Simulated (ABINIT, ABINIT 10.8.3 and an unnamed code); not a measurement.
# CsSnBr3 (Pm-3m): Bethe-Salpeter spectra with ABINIT

Wanted: excitons and ε₂ of CsSnBr3 (Pm-3m), with cost.

Method: PBE and many-body steps on it, plane waves, in ABINIT 10.8.3 and the unnamed code.

## Step 1: The starting structure

It takes space group Pm-3m (No. 221, cubic). The conventional cell has a = 5.785 Å, b = 5.785 Å, c = 5.785 Å, α = 90.00°, β = 90.00°, γ = 90.00°. Nearest to Cs lie 12 Br at 4.09 Å. Sn has 6 Br at 2.89 Å nearest. Br has 2 Sn at 2.89 Å and 4 Cs at 4.09 Å nearest. Farther neighbours and most contacts between anions are not listed.

Coordinates:

```cif
data_structure
_symmetry_space_group_name_H-M 'P 1'
_symmetry_Int_Tables_number 1
_cell_length_a 5.7848
_cell_length_b 5.7848
_cell_length_c 5.7848
_cell_angle_alpha 90.000
_cell_angle_beta 90.000
_cell_angle_gamma 90.000
_cell_volume 193.58
loop_
_atom_site_label
_atom_site_type_symbol
_atom_site_fract_x
_atom_site_fract_y
_atom_site_fract_z
_atom_site_occupancy
Cs1 Cs 0.00000 0.00000 0.00000 1
Sn2 Sn 0.50000 0.50000 0.50000 1
Br3 Br 0.50000 0.00000 0.50000 1
Br4 Br 0.50000 0.50000 0.00000 1
Br5 Br 0.00000 0.50000 0.50000 1
```

 The runs that relaxed it are not among those shown. Spin-orbit coupling is left out unless a step names it.

## Step 2: Empty states on the mesh, 2×2×2 mesh, 318 bands

This step: ABINIT 10.8.3; DFT, PBE, plane waves, norm-conserving pseudopotentials.

The sums over transitions need many empty states on a uniform mesh; this step solves for them.

The input, run.abi:

```
acell 3*1.0 Angstrom
rprim 
  5.784800000000 0.000000000000 0.000000000000
  0.000000000000 5.784800000000 0.000000000000
  0.000000000000 0.000000000000 5.784800000000
ntypat 3
znucl 55 50 35
natom 5
typat 1 2 3 3 3
xred 
  0.000000000000 0.000000000000 0.000000000000
  0.500000000000 0.500000000000 0.500000000000
  0.500000000000 0.000000000000 0.500000000000
  0.500000000000 0.500000000000 0.000000000000
  0.000000000000 0.500000000000 0.500000000000
pp_dirpath "pseudos"
pseudos "Cs.upf, Sn.upf, Br.upf"
ecut 32
ngkpt 2 2 2
nshiftk 1
shiftk 0 0 0
kptopt 1
chksymbreak 0
iscf -2
irdden 1
istwfk *1
nband 318
nbdbuf 28
tolwfr 1e-09
nstep 60
prtvol 0
indata_prefix "in"
outdata_prefix "out"
tmpdata_prefix "tmp"
```

Command:

```bash
$ OMP_NUM_THREADS=1 mpirun -n 4 abinit run.abi > log
```

Numbers of over 12 decimals in the logs are rounded to 6 here.

The log of the run:

```text
.Version 10.8.3 of ABINIT. v10.8.2 released Aug 2026.

 Symmetries : space group Pm -3 m (#221); Bravais cP (primitive cubic)
[... echo of the input left out ...]
== DATASET  1 ==================================================================
-   mpi_nproc: 4, omp_nthreads: 1 (-1 if OMP is not activated)

--- !DatasetInfo
iteration_state: {dtset: 1, }
dimensions: {natom: 5, nkpt: 4, mband: 318, nsppol: 1, nspinor: 1, nspden: 1, mpw: 11360, }
cutoff_energies: {ecut:  32.0, pawecutdg:  -1.0, }
[...]
2.61106    2.61802    2.61802    2.61802    2.63200    2.63200    2.63200    2.64762
   2.66019    2.66021    2.66028    2.66254    2.66263    2.66277    2.67535    2.67557
   2.67573    2.67657    2.67685    2.68073    2.68622    2.68768
 prteigrs : prtvol=0 or 1, do not print more k-points.

== END DATASET(S) ==============================================================
================================================================================

 -outvars: echo values of variables after computation  --------
            nband         318
             nkpt           4
          spgroup         221
 [... the other variables as echoed above ...]

 Calculation completed.
```

Run time: 3.8 min. Hardware: 4 MPI ranks of Arm Neoverse V2, shared host; peak memory 0.61 GiB; 15 min of CPU time.

This step gave:

* gap: 0.3543 eV
* k of the valence top: 0.5, 0.5, 0.5
* k of the conduction bottom: 0.5, 0.5, 0.5
* least direct gap: 0.3543 eV
* k points computed: 4
* lowest point of the top converged band, above the valence top: 62.8153 eV

On this mesh the gap is 0.354 eV.

The density comes from a self-consistent run that is not shown.

## Step 3: Screening, 2×2×2 mesh, 290 bands, screening to 119.7 eV

The RPA dielectric matrix is built and inverted for each q.

This step: RPA screening on PBE, plane waves, norm-conserving pseudopotentials.

run.abi, as its differences from that of step 2:

```diff
@@ -23,10 +23,11 @@
 chksymbreak 0
-iscf -2
-irdden 1
 istwfk *1
-nband 318
-nbdbuf 28
-tolwfr 1e-09
-nstep 60
-prtvol 0
+occopt 1
+irdwfk 1
+optdriver 3
+nband 290
+ecuteps 4.4
+inclvkb 2
+awtr 1
+symchi 1
 indata_prefix "in"
```

The log of the run:

```text
.Version 10.8.3 of ABINIT. v10.8.2 released Aug 2026.

 Symmetries : space group Pm -3 m (#221); Bravais cP (primitive cubic)
[... echo of the input left out ...]
== DATASET  1 ==================================================================
-   mpi_nproc: 4, omp_nthreads: 1 (-1 if OMP is not activated)

--- !DatasetInfo
iteration_state: {dtset: 1, }
dimensions: {natom: 5, nkpt: 4, mband: 290, nsppol: 1, nspinor: 1, nspden: 1, mpw: 11360, }
cutoff_energies: {ecut:  32.0, pawecutdg:  -1.0, }
[...]
--------------------------------------------------------------------------------
[... chi0 elements left out ...]
 For q-point:  0.000010 0.000020 0.000030
  dielectric constant = 294.2744
  dielectric constant without local fields = 391.3891

  Average fulfillment of the sum rule on Im[epsilon] for q-point    1 :     88.52  [%]
[... wings left out ...]
  q-point number  2        q = ( 0.500000, 0.000000, 0.000000) [r.l.u.]
--------------------------------------------------------------------------------
[... chi0 elements left out ...]
  Average fulfillment of the sum rule on Im[epsilon] for q-point    2 :     94.44  [%]

 [... 2 further q-points ...]
```

Elapsed: 89 s, on 4 MPI ranks; peak memory 2.5 GiB.

Numbers from this step:

| Quantity | Value |
| --- | --- |
| ε∞ with local fields, on this mesh, along the program's q direction | 294.3 |
| the same without local fields | 391.4 |
| plasma frequency | 17.70 eV |
| plane waves in the screening matrix | 587 |

Local fields lower ε∞ by 25 %. The value itself is an artefact of the mesh, where one narrow direct gap carries too much weight.

## Step 4: Self-energy, 2×2×2 mesh, 290 bands, screening to 119.7 eV

The self-energy is evaluated for the states that the input lists, and the levels follow from it, in one-shot runs by the linearised quasiparticle equation.

This step: G0W0 on PBE, plane waves, norm-conserving pseudopotentials.

run.abi, as its differences from that of step 3:

```diff
@@ -26,8 +26,17 @@
 irdwfk 1
-optdriver 3
+optdriver 4
 nband 290
+gwcalctyp 0
+ecutsigx 32
+symsigma 1
+nkptgw 2
+kptgw 
+  0.5000000000 0.5000000000 0.5000000000
+  0.0000000000 0.0000000000 0.0000000000
+bdgw 
+  19 25
+  20 25
 ecuteps 4.4
-inclvkb 2
-awtr 1
-symchi 1
+irdscr 1
+ppmodel 1
 indata_prefix "in"
```

The log of the run:

```text
.Version 10.8.3 of ABINIT. v10.8.2 released Aug 2026.

 Symmetries : space group Pm -3 m (#221); Bravais cP (primitive cubic)
[... echo of the input left out ...]
== DATASET  1 ==================================================================
-   mpi_nproc: 4, omp_nthreads: 1 (-1 if OMP is not activated)

--- !DatasetInfo
iteration_state: {dtset: 1, }
dimensions: {natom: 5, nkpt: 4, mband: 290, nsppol: 1, nspinor: 1, nspden: 1, mpw: 11360, }
cutoff_energies: {ecut:  32.0, pawecutdg:  -1.0, }
[...]
Band     E0 <VxcDFT>   SigX SigC(E0)      Z dSigC/dE  Sig(E)    E-E0       E
[...]
24   6.219  -6.461  -2.803  -3.477   0.827  -0.209  -6.311   0.150   6.369
       25   6.219  -6.461  -2.803  -3.477   0.827  -0.209  -6.311   0.150   6.369

== END DATASET(S) ==============================================================
================================================================================

 -outvars: echo values of variables after computation  --------
           etotal      0.0000000000E+00
            nband         290
             nkpt           4
          spgroup         221
 [... the other variables as echoed above ...]

 Calculation completed.
```

Elapsed: 54 s, on 4 MPI ranks; peak memory 2.3 GiB.

Numbers from this step:

| Item | Value |
| --- | --- |
| G0W0 gap on the points computed | 0.8930 eV |
| starting gap on the mesh | 0.3543 eV |
| k of the valence top | 0.5, 0.5, 0.5 |
| k of the conduction bottom | 0.5, 0.5, 0.5 |
| least direct G0W0 gap on the computed points | 0.8930 eV |

The gap on the mesh goes from 0.35 eV to 0.89 eV, a correction of +0.54 eV.

The gap opens by 0.539 eV; the next steps shift the empty bands rigidly by 0.539 eV.

## Step 5: Excitons

Optical absorption needs the electron-hole interaction, solved here in a basis of vertical transitions on the mesh.

This step: Bethe-Salpeter equation on PBE with a scissors shift, plane waves, norm-conserving pseudopotentials.

run.abi, as its differences from that of step 4:

```diff
@@ -26,17 +26,17 @@
 irdwfk 1
-optdriver 4
-nband 290
-gwcalctyp 0
-ecutsigx 32
-symsigma 1
-nkptgw 2
-kptgw 
-  0.5000000000 0.5000000000 0.5000000000
-  0.0000000000 0.0000000000 0.0000000000
-bdgw 
-  19 25
-  20 25
-ecuteps 4.4
+optdriver 99
+bs_calctype 1
+mbpt_sciss 0.539 eV
+bs_loband 14
+nband 31
+bs_exchange_term 1
+bs_coulomb_term 11
+bs_coupling 0
+bs_algorithm 1
+bs_freq_mesh 0 7 0.05 eV
+zcut 0.15 eV
+ecuteps 4
+ecutwfn 16
+inclvkb 2
 irdscr 1
-ppmodel 1
 indata_prefix "in"
```

The log of the run:

```text
.Version 10.8.3 of ABINIT. v10.8.2 released Aug 2026.

 Symmetries : space group Pm -3 m (#221); Bravais cP (primitive cubic)
[... echo of the input left out ...]
== DATASET  1 ==================================================================
-   mpi_nproc: 4, omp_nthreads: 1 (-1 if OMP is not activated)

--- !DatasetInfo
iteration_state: {dtset: 1, }
dimensions: {natom: 5, nkpt: 4, mband: 31, nsppol: 1, nspinor: 1, nspden: 1, mpw: 4032, }
cutoff_energies: {ecut:  16.0, pawecutdg:  -1.0, }
electrons: {nelect:   4.40000000E+01, charge:   0.00000000E+00, occopt:   1.00000000E+00, tsmear:   1.00000000E-02, }

 Exciton: Calculation of dielectric properties by solving the Bethe-Salpeter equation
 in frequency domain and reciprocal space on a transitions basis set.
 Based on a program developed by L. Reining, V. Olevano, F. Sottile,
 S. Albrecht, and G. Onida. Incorporated in ABINIT by M. Giantomassi.

.Using double precision arithmetic ; gwpc =  8

[... cell and pseudopotentials left out ...]
--------------------------------------------------------------------------------

 ==== K-mesh for the wavefunctions ====
 Number of points in the irreducible wedge :     4
[... list of points left out ...]
 Together with 48 symmetry operations and time-reversal symmetry
 yields     8 points in the full Brillouin Zone.

 ==== Q-mesh for the screening function ====
 Number of points in the irreducible wedge :     4
[... list of points left out ...]
 Together with 48 symmetry operations and time-reversal symmetry
 yields     8 points in the full Brillouin Zone.

 vcoul_init : cutoff-mode = AUXILIARY_FUNCTION
 q-points for optical limit:   1
     1)      0.000010    0.000020    0.000030
 setmesh: FFT mesh size selected  =    30x   30x   30
          total number of points  =        27000

 ==== Fundamental parameters for the solution of the Bethe-Salpeter equation: ====
 Algorithm: Direct diagonalization.
 Dimension of the v, W matrices,  npweps  = 485
 Cutoff for the wavefunctions,    npwwfn  = 3911
 Number of k-points in the IBZ,   nkibz   = 4
 Highest empty band included,     nband   = 31
 === Spin UP ===
 Number of resonant transitions          648
 Lowest occupied state                   14
 Highest occupied state                  22
 Lowest unoccupied state                 23
 Highest unoccupied state                31
 Minimum frequency [eV]           Emin    =   0.00
 Maximum frequency [eV]           Emax    =   7.00
 Frequency step [eV]              dE      =   0.05
 Lorentzian broadening [eV]       eta     =   0.15
 RPA L0 with KS energies and KS wavefunctions
 Scissors operator energy [eV] =          0.54
 Local fields effects (v term) included
 Excitonic effects (W term) included
 Full W_GG' included
 W is read from an external SCR file
 Resonant-only calculation (Hermitian case)

 Calculating epsilon_Macro(q-->0,w), along the following directions:
 q = (  1.739832  0.000000  0.000000) [r.l.u.]
 q = (  0.000000  1.739832  0.000000) [r.l.u.]
 q = (  0.000000  0.000000  1.739832) [r.l.u.]
 q = (  1.739832  0.000000  0.000000) [r.l.u.]
 q = (  0.000000  1.739832  0.000000) [r.l.u.]
 q = (  0.000000  0.000000  1.739832) [r.l.u.]
 Number of electrons calculated from density =   43.9088; Expected =   44.0000
 average of density, n =  0.033612
 r_s =    1.9222
 omega_plasma =   17.6848 [eV]

. Writing resonant excitonic Hamiltonian on file out_BSR; file size=   0.00 [Gb].
 Direct diagonalization of the resonant excitonic Hamiltonian, Matrix size= 648
. Using LAPACK sequential version.
 Excitonic eigenvalues in eV up to n=   32
   0.83186   0.83193   0.83195   2.32877   2.32878   2.32880   2.49514   2.49521
   2.49528   3.45015   3.45015   3.45015   3.45807   3.45814   3.45815   3.55660
   3.55662   3.56163   3.85588   3.85590   3.85607   4.14673   4.19130   4.19130
   4.19131   4.19269   4.19272   4.19272   4.32915   4.32928   4.32930   4.34505

 First excitonic eigenvalue=    0.83 [eV]
 Last  excitonic eigenvalue=   11.75 [eV]

 GW  direct gap       0.89  0.00 [eV]
 EXC direct gap       0.83  0.00 [eV]
 EXC binding energy   0.06  0.00 [eV]

 Excitonic eigenvalues up to the GW energy gap [eV]
  1 (  0.83  0.00)
  2 (  0.83  0.00)
  3 (  0.83  0.00)

 Macroscopic dielectric function:
 omega [eV] <KS_RPA_nlf>  <GW_RPA_nlf>  <BSE>
   0.0000 332.8097   0.0000 156.0003   0.0000 179.1554   0.0000
   0.0500 334.8957  33.2830 156.3996   2.6982 179.6898   3.6820
   0.1000 340.5547  71.4035 157.6087   5.4906 181.3094   7.5110
   0.1500 347.2893 120.1582 159.6618   8.4793 184.0643  11.6484
   0.2000 348.0879 186.5479 162.6179  11.7838 188.0410  16.2864
   0.2500 326.1447 275.1643 166.5640  15.5529 193.3663  21.6706
   0.3000 252.7939 372.6720 171.6190  19.9819 200.2118  28.1326
   0.3500 116.5099 427.1839 177.9386  25.3380 208.7971  36.1402
   0.4000 -26.3691 392.2211 185.7193  32.0008 219.3858  46.3795
   0.4500-109.3759 302.9991 195.1975  40.5267 232.2569  59.8900

 Writing KS-RPA macroscopic dielectric function without local fields to file: out_RPA_NLF_MDF
 Writing GW-RPA macroscopic dielectric function without local fields to file: out_GW_NLF_MDF
 Writing EXC Macroscopic dielectric function to file: out_EXC_MDF

== END DATASET(S) ==============================================================
================================================================================

 -outvars: echo values of variables after computation  --------
           etotal      0.0000000000E+00
            nband          31
             nkpt           4
          spgroup         221
 [... the other variables as echoed above ...]

 Calculation completed.
```

Wall time 23 s (4 MPI ranks); peak memory 0.61 GiB; 90 s of CPU time.

Numbers from this step:

* direct gap of the transition levels: 0.8930 eV
* transitions in the window: 648
* first strong exciton (over a fiftieth of the strongest listed): 0.8319 eV
* lowest state: 0.8319 eV
* binding of the lowest state below the direct gap: 0.06114 eV
* Coulomb term of one mesh cell: 0.01201 eV

The lowest state lies at 0.832 eV, 0.061 eV under the direct gap.

Lines within 3 meV are set at the lowest of them, and the highest group, which the list may cut short, is left out. Lines of the exciton spectrum (strongest = 100):

```tsv
position (eV)	lines merged	oscillator strength, relative
0.832	3	100
2.329	3	3.3
2.495	3	0.0
3.450	3	0.0
3.458	3	0.8
```

The ε₂ has structure finer than the step of the table below, so its rows give means over 0.25 eV, whole bins alone (the curve runs from 0 to 6.95 eV). Peaks (eV: height): BSE 0.850: 487; no electron-hole interaction 0.900: 443; Kohn-Sham, no shift 0.350: 427.

Mean over the three Cartesian directions of q; broadening 0.15 eV; transition window only. Limits: finite bands, cutoff and mesh; exchange with frozen shells missing; no spin-orbit coupling; coarse k mesh. Table of ε₂ by photon energy; means over each step:

```tsv
photon energy (eV)	BSE	no electron-hole interaction	Kohn-Sham, no shift
0.25	23.1	16.4	272
0.50	88.3	57.1	236
0.75	356	248	53.9
1.00	243	294	19.5
1.25	59.5	73.0	10.8
1.50	23.3	26.3	10.2
1.75	12.7	14.2	24.0
2.00	10.1	11.7	38.3
2.25	16.6	21.2	11.7
2.50	11.3	41.7	4.94
2.75	4.58	15.1	3.73
3.00	3.22	6.06	5.26
3.25	4.00	4.25	7.84
3.50	6.39	5.34	16.1
3.75	8.95	7.38	11.8
4.00	7.28	15.8	8.37
4.25	3.39	12.5	7.75
4.50	2.34	9.39	8.41
4.75	2.22	7.39	3.17
5.00	1.82	9.30	2.48
5.25	1.54	3.72	2.15
5.50	2.20	2.57	1.00
5.75	2.34	2.45	0.743
6.00	1.02	1.19	0.885
6.25	0.724	0.840	1.62
6.50	0.847	0.900	1.54
6.75	1.81	1.58	2.32
```

## Step 6: Triplet (no exchange term)

run.abi, as its differences from that of step 5:

```diff
@@ -29,5 +29,5 @@
 mbpt_sciss 0.539 eV
-bs_loband 14
-nband 31
-bs_exchange_term 1
+bs_loband 19
+nband 25
+bs_exchange_term 0
 bs_coulomb_term 11
@@ -35,3 +35,3 @@
 bs_algorithm 1
-bs_freq_mesh 0 7 0.05 eV
+bs_freq_mesh 0 5 0.05 eV
 zcut 0.15 eV
```

The log of the run:

```text
.Version 10.8.3 of ABINIT. v10.8.2 released Aug 2026.

 Symmetries : space group Pm -3 m (#221); Bravais cP (primitive cubic)
[... echo of the input left out ...]
== DATASET  1 ==================================================================
-   mpi_nproc: 4, omp_nthreads: 1 (-1 if OMP is not activated)

--- !DatasetInfo
iteration_state: {dtset: 1, }
dimensions: {natom: 5, nkpt: 4, mband: 25, nsppol: 1, nspinor: 1, nspden: 1, mpw: 4032, }
cutoff_energies: {ecut:  16.0, pawecutdg:  -1.0, }
electrons: {nelect:   4.40000000E+01, charge:   0.00000000E+00, occopt:   1.00000000E+00, tsmear:   1.00000000E-02, }

 Exciton: Calculation of dielectric properties by solving the Bethe-Salpeter equation
 in frequency domain and reciprocal space on a transitions basis set.
 Based on a program developed by L. Reining, V. Olevano, F. Sottile,
 S. Albrecht, and G. Onida. Incorporated in ABINIT by M. Giantomassi.

.Using double precision arithmetic ; gwpc =  8

[... cell and pseudopotentials left out ...]
--------------------------------------------------------------------------------

 ==== K-mesh for the wavefunctions ====
 Number of points in the irreducible wedge :     4
[... list of points left out ...]
 Together with 48 symmetry operations and time-reversal symmetry
 yields     8 points in the full Brillouin Zone.

 ==== Q-mesh for the screening function ====
 Number of points in the irreducible wedge :     4
[... list of points left out ...]
 Together with 48 symmetry operations and time-reversal symmetry
 yields     8 points in the full Brillouin Zone.

 vcoul_init : cutoff-mode = AUXILIARY_FUNCTION
 q-points for optical limit:   1
     1)      0.000010    0.000020    0.000030
 setmesh: FFT mesh size selected  =    30x   30x   30
          total number of points  =        27000
[...]
average of density, n =  0.033612
 r_s =    1.9222
 omega_plasma =   17.6848 [eV]

. Writing resonant excitonic Hamiltonian on file out_BSR; file size=   0.00 [Gb].
 Direct diagonalization of the resonant excitonic Hamiltonian, Matrix size= 96
. Using LAPACK sequential version.
 Excitonic eigenvalues in eV up to n=   32
   0.65418   0.65418   0.65418   2.23298   2.23298   2.23304   2.49613   2.49618
   2.49618   3.41204   3.41206   3.41208   3.42031   3.42061   3.42061   3.55595
   3.55595   3.56575   3.95160   3.95160   3.95165   4.20080   4.20080   4.20080
   4.20229   4.20229   4.20230   4.89585   4.89585   4.89586   4.89887   4.89893

 First excitonic eigenvalue=    0.65 [eV]
 Last  excitonic eigenvalue=    8.10 [eV]

 GW  direct gap       0.89  0.00 [eV]
 EXC direct gap       0.65  0.00 [eV]
 EXC binding energy   0.24  0.00 [eV]

 Excitonic eigenvalues up to the GW energy gap [eV]
  1 (  0.65  0.00)
  2 (  0.65  0.00)
  3 (  0.65  0.00)

 Macroscopic dielectric function:
 omega [eV] <KS_RPA_nlf>  <GW_RPA_nlf>  <BSE>
   0.0000 330.8295   0.0000 154.2167   0.0000 220.3925   0.0000
   0.0500 332.9152  33.2817 154.6158   2.6973 221.3644   7.3378
   0.1000 338.5735  71.4008 155.8244   5.4887 224.3156  15.1264
[...]
0.3500 114.5186 427.1743 176.1471  25.3313 274.0233  87.0096
   0.4000 -28.3638 392.2101 183.9255  31.9931 291.2408 119.3875
   0.4500-111.3744 302.9867 193.4010  40.5180 307.9427 166.4200

 Writing KS-RPA macroscopic dielectric function without local fields to file: out_RPA_NLF_MDF
 Writing GW-RPA macroscopic dielectric function without local fields to file: out_GW_NLF_MDF
 Writing EXC Macroscopic dielectric function to file: out_EXC_MDF

== END DATASET(S) ==============================================================
================================================================================

 -outvars: echo values of variables after computation  --------
           etotal      0.0000000000E+00
            nband          25
             nkpt           4
          spgroup         221
 [... the other variables as echoed above ...]

 Calculation completed.
```

It took 5 s on 4 MPI ranks; peak memory 0.52 GiB; 20 s of CPU time.

The lowest triplet lies at 0.654 eV; without spin-orbit coupling triplets are dark, so no spectrum is read.

(Continued in part 2 of 3.)

[Paths, hosts, dates, memory and timing lines, banners, echoed tables and standing remarks are left out of the program output.]

[Logs are printed without paths, hosts, clocks, repeated set-up lines and the standing remarks that a program may print on its own settings, such as how far it seeks lower states.]

[Runs of the session that timed out or met a known fault of the program may be left out.]

[Hosts, paths, dates, database ids (printed as entryN), source tags and the programs' standing remarks are cut or masked in the printed files.]

[G0W0 gaps are taken among the corrected bands and points alone; a level outside them can change the order at an edge.]

[Where the unnamed code stands beside ABINIT at settings called matched, ABINIT's density can come from a denser mesh and the files from another edition; pairs whose starting gaps differed by over 0.03 eV were left out, so agreement reads better than it is.]
